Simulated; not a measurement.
## Band gap of HfNCl (layers cut from the bulk crystal) from density functionals to GW

Aim: the gap of HfNCl (layers cut from the bulk crystal) at several levels of theory on one structure, with the time that each takes.

Method: density functionals, hybrids and G0W0, plane waves, PAW.

Report form: the programs' logs are mostly left out.

In doubt: masses and optical values from hybrid runs of this build are listed as unsure (step 8), which bears on the screening that GW takes from such a start.

## 1. Starting point

The cell holds 6 atoms: 2 Cl, 2 Hf and 2 N. Cell: a = 3.575 Å, b = 3.575 Å, c = 35.700 Å, α = 90.0°, β = 90.0°, γ = 120.0°. It derives from HfNCl. Vacuum lies along c.

As a file:

```cif
data_structure
_symmetry_space_group_name_H-M 'P 1'
_symmetry_Int_Tables_number 1
_cell_length_a 3.5746
_cell_length_b 3.5746
_cell_length_c 35.7000
_cell_angle_alpha 90.000
_cell_angle_beta 90.000
_cell_angle_gamma 120.000
_cell_volume 395.04
loop_
_atom_site_label
_atom_site_type_symbol
_atom_site_fract_x
_atom_site_fract_y
_atom_site_fract_z
_atom_site_occupancy
Cl1 Cl 0.60860 0.39140 0.41261 1
Hf2 Hf 0.94193 0.05807 0.46340 1
N3 N 0.27527 0.72473 0.47593 1
N4 N 0.94193 0.05807 0.52407 1
Hf5 Hf 0.27527 0.72473 0.53660 1
Cl6 Cl 0.60860 0.39140 0.58739 1
```

The structure was relaxed with PBE-D3(BJ). At the settings of the band run the largest force is still 0.10 eV/Å. The runs that relaxed it are not among those shown. Spin-orbit coupling is left out unless a step names it. The Coulomb interaction is cut off across the vacuum.

## 2. PBE on the 6×6×1 mesh

Levels along a band path, at the cheap level, show where the edges lie and whether the meshes to come will hold them.

This step: DFT, PBE, plane waves, PAW; PAW set soft_1.

input.yaml reads:

```yaml
crystal:
  lattice:
    - [3.5745666342, 0.0, 0.0]
    - [-1.7872833171, 3.0956655128, 0.0]
    - [0.0, 0.0, 35.7]
  atoms:
    - { symbol: Cl, position: [0.6085988833, 0.3914011167, 0.4126051116] }
    - { symbol: Hf, position: [0.9419322167, 0.0580677833, 0.4633982481] }
    - { symbol: "N", position: [0.27526555, 0.72473445, 0.4759285467] }
    - { symbol: "N", position: [0.9419322167, 0.0580677833, 0.5240714533] }
    - { symbol: Hf, position: [0.27526555, 0.72473445, 0.5366017519] }
    - { symbol: Cl, position: [0.6085988833, 0.3914011167, 0.5873948884] }
  periodic: [true, true, false]
kpoints:
  mp_grid: { grid: [6, 6, 1] }
  band_path:
    path:
      - [0, 0, 0]
      - [0.5, 0, 0]
      - [0.3333333333333, 0.3333333333333, 0]
      - [0, 0, 0]
    npoints: 10
hamiltonian:
  xc: pbe
  pseudopotentials: { kind: paw, paw: { folder: soft_1 } }
scf:
  occupations: { method: fermi_dirac, width: 0.02 }
  n_extra_bands: 6
output:
  eigenvalues: true
  forces: true
  stress: true
  write_density: true
  write_potential: true
  elf: true
  volumetric_format: npy
```

On the command line:

```console
$ dft run input.yaml --threads 4 --pin off --max-ram 17510MiB --backend cpu --events-out ev --progress --plain --runs-dir out
```

Elapsed: 5.5 s, on 4 threads of Arm Neoverse V2, shared host; peak memory 0.81 GiB; 21 s of CPU time.

Numbers from this step:

```
filled bands                    : 38
gap                             : 2.369 eV
valence top at                  : k = (0.050, 0.000, 0.000)
conduction bottom at            : K
least direct gap                : 2.539 eV
cell height                     : 35.7 Å
thickness between outer atoms   : 6.240 Å
ionisation potential (top face) : 6.705 eV
electron affinity (top face)    : 4.336 eV
```

The gap is indirect, with the least direct gap 0.17 eV higher.

## 3. PBE+SOC on the 9×9×1 mesh

The many-body steps leave out spin-orbit coupling, so its effect is taken from a two-component run, with twice the bands.

This step: DFT, PBE with spin-orbit coupling, plane waves, PAW; PAW set soft_1.

Edit input.yaml of step 2 so:

```diff
@@ -14,3 +14,3 @@
 kpoints:
-  mp_grid: { grid: [6, 6, 1] }
+  mp_grid: { grid: [9, 9, 1] }
   band_path:
@@ -24,6 +24,9 @@
   xc: pbe
-  pseudopotentials: { kind: paw, paw: { folder: soft_1 } }
+  pseudopotentials: { kind: paw_fr, paw: { folder: soft_1 } }
 scf:
-  occupations: { method: fermi_dirac, width: 0.02 }
-  n_extra_bands: 6
+  occupations: { method: fixed }
+  n_extra_bands: 12
+magnetization:
+  noncollinear: true
+  spin_orbit: true
 output:
@@ -32,5 +35 @@
   stress: true
-  write_density: true
-  write_potential: true
-  elf: true
-  volumetric_format: npy
```

Run time: 78 s. Hardware: 4 threads; peak memory 2.3 GiB.

This step gave:

```yaml
filled_bands: 76
gap: 2.354 eV
valence_top_at: k = (0.050, 0.000, 0.000)
conduction_bottom_at: K
least_direct_gap: 2.519 eV
cell_height: 35.7 Å
thickness_between_outer_atoms: 6.240 Å
ionisation_potential_top_face: 6.700 eV
electron_affinity_top_face: 4.347 eV
```

The gap stands −0.02 eV against PBE.

## 4. r2SCAN on the 9×9×1 mesh

r2SCAN sits between gradient functionals and hybrids in what it does to gaps, at little more than semilocal cost.

This step: DFT, r2SCAN, plane waves, PAW; PAW set soft_1.

Edit input.yaml of step 3 so:

```diff
@@ -17,16 +17,13 @@
     path:
-      - [0, 0, 0]
-      - [0.5, 0, 0]
-      - [0.3333333333333, 0.3333333333333, 0]
-      - [0, 0, 0]
-    npoints: 10
+      - [0.0, 0.0, 0.0]
+      - [0.5, 0.0, 0.0]
+      - [0.3333333333, 0.3333333333, 0.0]
+      - [0.05, 0.0, 0.0]
+    npoints: 1
 hamiltonian:
-  xc: pbe
-  pseudopotentials: { kind: paw_fr, paw: { folder: soft_1 } }
+  xc: r2scan
+  pseudopotentials: { kind: paw, paw: { folder: soft_1 } }
 scf:
   occupations: { method: fixed }
-  n_extra_bands: 12
-magnetization:
-  noncollinear: true
-  spin_orbit: true
+  n_extra_bands: 6
 output:
@@ -35 +32,5 @@
   stress: true
+  write_density: true
+  write_potential: true
+  elf: true
+  volumetric_format: npy
```

Run time: 14 s. Hardware: 4 threads; peak memory 1.6 GiB; 53 s of CPU time.

Numbers from this step:

```
gap                             : 2.658 eV
valence top at                  : Γ
conduction bottom at            : K
least direct gap                : 2.890 eV
ionisation potential (top face) : 6.971 eV
electron affinity (top face)    : 4.313 eV
```

The gap stands +0.29 eV against PBE.

## 5. HSE06 on the 6×6×1 mesh

HSE06 mixes in a quarter of exact exchange at short range. Exchange couples all pairs of k points, which makes a full band path dear, so levels are read on the mesh and at chosen points.

This step: DFT, HSE06, plane waves, PAW; PAW set soft_1.

Edit input.yaml of step 4 so:

```diff
@@ -14,3 +14,3 @@
 kpoints:
-  mp_grid: { grid: [9, 9, 1] }
+  mp_grid: { grid: [6, 6, 1] }
   band_path:
@@ -23,3 +23,3 @@
 hamiltonian:
-  xc: r2scan
+  xc: hse06
   pseudopotentials: { kind: paw, paw: { folder: soft_1 } }
@@ -28,9 +28,4 @@
   n_extra_bands: 6
+  convergence: { dr2_threshold: 1.0e-10 }
 output:
   eigenvalues: true
-  forces: true
-  stress: true
-  write_density: true
-  write_potential: true
-  elf: true
-  volumetric_format: npy
```

It took 1.9 min on 4 threads; peak memory 6.4 GiB.

Numbers from this step:

| Property | Result |
| --- | --- |
| gap | 3.378 eV |
| valence top at | Γ |
| conduction bottom at | K |
| least direct gap | 3.644 eV |
| ionisation potential (top face) | 7.437 eV |
| electron affinity (top face) | 4.059 eV |

The gap stands +1.01 eV against PBE.

## 6. PBE0 on the 6×6×1 mesh

PBE0 keeps its quarter of exact exchange at all distances, which suits crystals with ε∞ near 4 best.

This step: DFT, PBE0, plane waves, PAW; PAW set soft_1.

Edit input.yaml of step 5 so:

```diff
@@ -23,3 +23,3 @@
 hamiltonian:
-  xc: hse06
+  xc: pbe0
   pseudopotentials: { kind: paw, paw: { folder: soft_1 } }
@@ -28,4 +28,7 @@
   n_extra_bands: 6
-  convergence: { dr2_threshold: 1.0e-10 }
 output:
   eigenvalues: true
+  write_density: true
+  write_potential: true
+  elf: true
+  volumetric_format: npy
```

Elapsed: 2 min, on 4 threads; peak memory 6.3 GiB.

Numbers from this step:

```yaml
gap: 4.105 eV
valence_top_at: Γ
conduction_bottom_at: K
least_direct_gap: 4.385 eV
ionisation_potential_top_face: 7.811 eV
electron_affinity_top_face: 3.706 eV
```

The gap stands +1.74 eV against PBE.

## 7. G0W0@PBE, 6×6×1 mesh, 470 empty bands, screening to 65 eV, PAW set soft_1 files

Now the one-shot GW correction: screening in the RPA, then the self-energy of the levels asked for. This step takes PAW set soft_1 files.

This step: G0W0 on PBE, plane waves, PAW; PAW set soft_1.

Edit input.yaml of step 6 so:

```diff
@@ -15,11 +15,4 @@
   mp_grid: { grid: [6, 6, 1] }
-  band_path:
-    path:
-      - [0.0, 0.0, 0.0]
-      - [0.5, 0.0, 0.0]
-      - [0.3333333333, 0.3333333333, 0.0]
-      - [0.05, 0.0, 0.0]
-    npoints: 1
 hamiltonian:
-  xc: pbe0
+  xc: pbe
   pseudopotentials: { kind: paw, paw: { folder: soft_1 } }
@@ -27,8 +20,8 @@
   occupations: { method: fixed }
-  n_extra_bands: 6
-output:
-  eigenvalues: true
-  write_density: true
-  write_potential: true
-  elf: true
-  volumetric_format: npy
+  convergence: { dr2_threshold: 1.0e-10 }
+gw:
+  n_empty_bands: 470
+  ecut_chi: 65.0
+  qp_bands: [v2, c2]
+  qp_kpoints: band_edges
+  screening: { model: contour_deformation }
```

Run time: 3.4 min. Hardware: 4 threads; peak memory 3.3 GiB.

Numbers from this step:

* bands summed: 508
* plane waves in the screening matrix: 497
* G0W0 gap on the mesh: 3.735 eV
* k of the valence top: 0, 0, 0
* k of the conduction bottom: 0.3333, 0.3333, 0
* starting gap on the mesh: 2.371 eV
* least direct G0W0 gap on the computed points: 3.838 eV

The gap on the mesh goes from 2.37 eV to 3.74 eV, a correction of +1.36 eV. Between the two edge states, bare exchange in place of the xc potential would open the gap by 7.53 eV, and correlation takes back 6.16 eV.

## 8. G0W0@HSE06, 6×6×1 mesh, 218 empty bands, screening to 39 eV, PAW set soft_1 files

The same correction from a different start measures what one shot leaves open. Bands and cutoff are not those of the step before, so part of the change comes from them.

This step: G0W0 on HSE06, plane waves, PAW; PAW set soft_1.

Edit input.yaml of step 7 so:

```diff
@@ -16,3 +16,3 @@
 hamiltonian:
-  xc: pbe
+  xc: hse06
   pseudopotentials: { kind: paw, paw: { folder: soft_1 } }
@@ -20,6 +20,5 @@
   occupations: { method: fixed }
-  convergence: { dr2_threshold: 1.0e-10 }
 gw:
-  n_empty_bands: 470
-  ecut_chi: 65.0
+  n_empty_bands: 218
+  ecut_chi: 39.0
   qp_bands: [v2, c2]
```

It took 5.9 min on 4 threads; peak memory 9.4 GiB.

This step gave:

| Item | Value |
| --- | --- |
| bands summed | 256 |
| plane waves in the screening matrix | 211 |
| G0W0 gap on the mesh | 4.190 eV |
| k of the valence top | 0, 0, 0 |
| k of the conduction bottom | 0.3333, 0.3333, 0 |
| starting gap on the mesh | 3.378 eV |
| least direct G0W0 gap on the computed points | 4.317 eV |

Against the run with 6×6×1 mesh, 470 empty bands, screening to 65 eV, PAW set soft_1 files on PBE, the gap moves by +0.45 eV, while the start moved by +1.01 eV.

## 9. The ladder

Times are wall times on 4 threads of Arm Neoverse V2, shared host, good to a factor of about two. G0W0 rows are gaps on the mesh, lowered by the amount that the mesh misses the start's edges, a rough step that assumes the same correction there, and left as they are where G0W0 moved an edge. Each GW time includes its own self-consistent start, and the row with a band path holds that path's cost.

```csv
level,mesh,"empty bands, cutoff",gap (eV),least direct gap (eV),time
PBE,6×6×1,-,2.37,2.54,5.5 s
PBE+SOC,9×9×1,-,2.35,2.52,78 s
r2SCAN,9×9×1,-,2.66,2.89,14 s
HSE06,6×6×1,-,3.38,3.64,1.9 min
PBE0,6×6×1,-,4.11,4.39,2 min
G0W0@PBE,6×6×1,"470, 65 eV",3.73,-,3.4 min
G0W0@HSE06,6×6×1,"218, 39 eV",4.19,-,5.9 min
```

## 10. Results

* PBE: 2.37 eV
* PBE+SOC: 2.35 eV
* r2SCAN: 2.66 eV
* HSE06: 3.38 eV
* PBE0: 4.11 eV
* G0W0@PBE: 3.73 eV (508 bands)
* G0W0@HSE06: 4.19 eV (256 bands)
* how G0W0 is read: gap on the mesh, lowered by the amount that the mesh misses the start's edges, a rough step that assumes the same correction there
* known limits: not at the basis limit; coarse mesh for a sheet; no spin-orbit coupling

In words: No functional comes within 0.25 eV of G0W0@PBE. Of the functionals, HSE06 lies nearest G0W0@PBE (−0.36 eV); PBE0 is about as near. The G0W0 values span 0.46 eV over their starting points, which themselves span 1.01 eV; the highest and lowest are at different counts of bands, so the spread is not like for like. PBE0 lies 0.73 eV above HSE06, from the long-range exchange that HSE06 screens away. Spin-orbit coupling changes the PBE gap by −0.02 eV; only rows marked SOC hold it. The G0W0 rows differ in bands and cutoff, so their differences hold a basis part of either sign. Bands and cutoff are finite, so the gap is not at the basis limit. The miss can reach some tenths of an eV and take either sign; the mesh is an error of its own. Mesh or cutoff lie under what a gap needs, so these runs test behaviour and cost; their gaps are not to be quoted. The mesh in the plane is coarse for a sheet; gap and any exciton binding can still move on denser ones.

[Paths, hosts, dates, memory and timing lines, banners, echoed tables and standing remarks are left out of the program output.]

[Logs are printed without paths, hosts, clocks, repeated set-up lines and the standing remarks that a program may print on its own settings, such as how far it seeks lower states.]

[Runs of the session that timed out or met a known fault of the program may be left out.]

[Cells called generated may have been cut or substituted from an entry of the Crystallography Open Database or the Materials Project.]

[Hosts, paths, dates, database ids (printed as entryN), source tags and the programs' standing remarks are cut or masked in the printed files.]
